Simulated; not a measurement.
Entries from a set of simulations; values are calculated unless marked as measured.

## Quasi-harmonic thermodynamics of CaS (Oldhamite, Fm-3m)

The structure is cubic, space group Fm-3m (No. 225). The conventional cell has a = 5.564 Å, b = 5.564 Å, c = 5.564 Å, α = 90.00°, β = 90.00°, γ = 90.00°. Nearest to Ca lie 6 S at 2.78 Å. Nearest to S lie 6 Ca at 2.78 Å. Farther neighbours and most contacts between anions are not listed.

| Item | Value |
| --- | --- |
| method | DFT LDA, scalar-relativistic, plane waves, PAW |
| program | unnamed code |
| settings of one run | cutoff 487.2 eV, 8×8×8 k-mesh, fixed occupations, highest temperature 800 K, menu sort converge, 4×4×4 q-mesh |
| cost | 8 runs, 16 min in all on 4 threads of Arm Neoverse V1, shared host (the runs of this entry) |
| notes | The database entry behind the starting cell differs from later determinations by our own check (0.1 to 0.3 % short, probably kX units). The program’s warnings: thermal expansion settings. |
| settings of these figures | LDA, 487.2 eV, k 8×8×8, q 4×4×4 |
| volume expansion coefficient at 298 K | 39.83 1e-6/K |
| C_P at 298 K | 23.31 J/mol-atom/K |
| entropy at 298 K | 27.60 J/mol-atom/K |
| isothermal bulk modulus at 298 K | 63.58 GPa |
| Grüneisen parameter at 298 K | 1.453 |
| volume at 298 K | 21.83 Å³/atom |
| principal linear expansion coefficients at 298 K | 13.28, 13.28, 13.28 1e-6/K |

Near room temperature CaS (Oldhamite) expands by 39.8 × 10⁻⁶/K in volume by LDA, with C_P = 23.3 J/(mol K) per mole of atoms and B_T = 63.6 GPa. C_P at room temperature is 93 % of the classical 3R an atom.

[Hosts, paths, dates, database ids (printed as entryN), source tags and the programs' standing remarks are cut or masked in the printed files.]

[A step with changed settings may run another functional than the one named; its input shows which.]
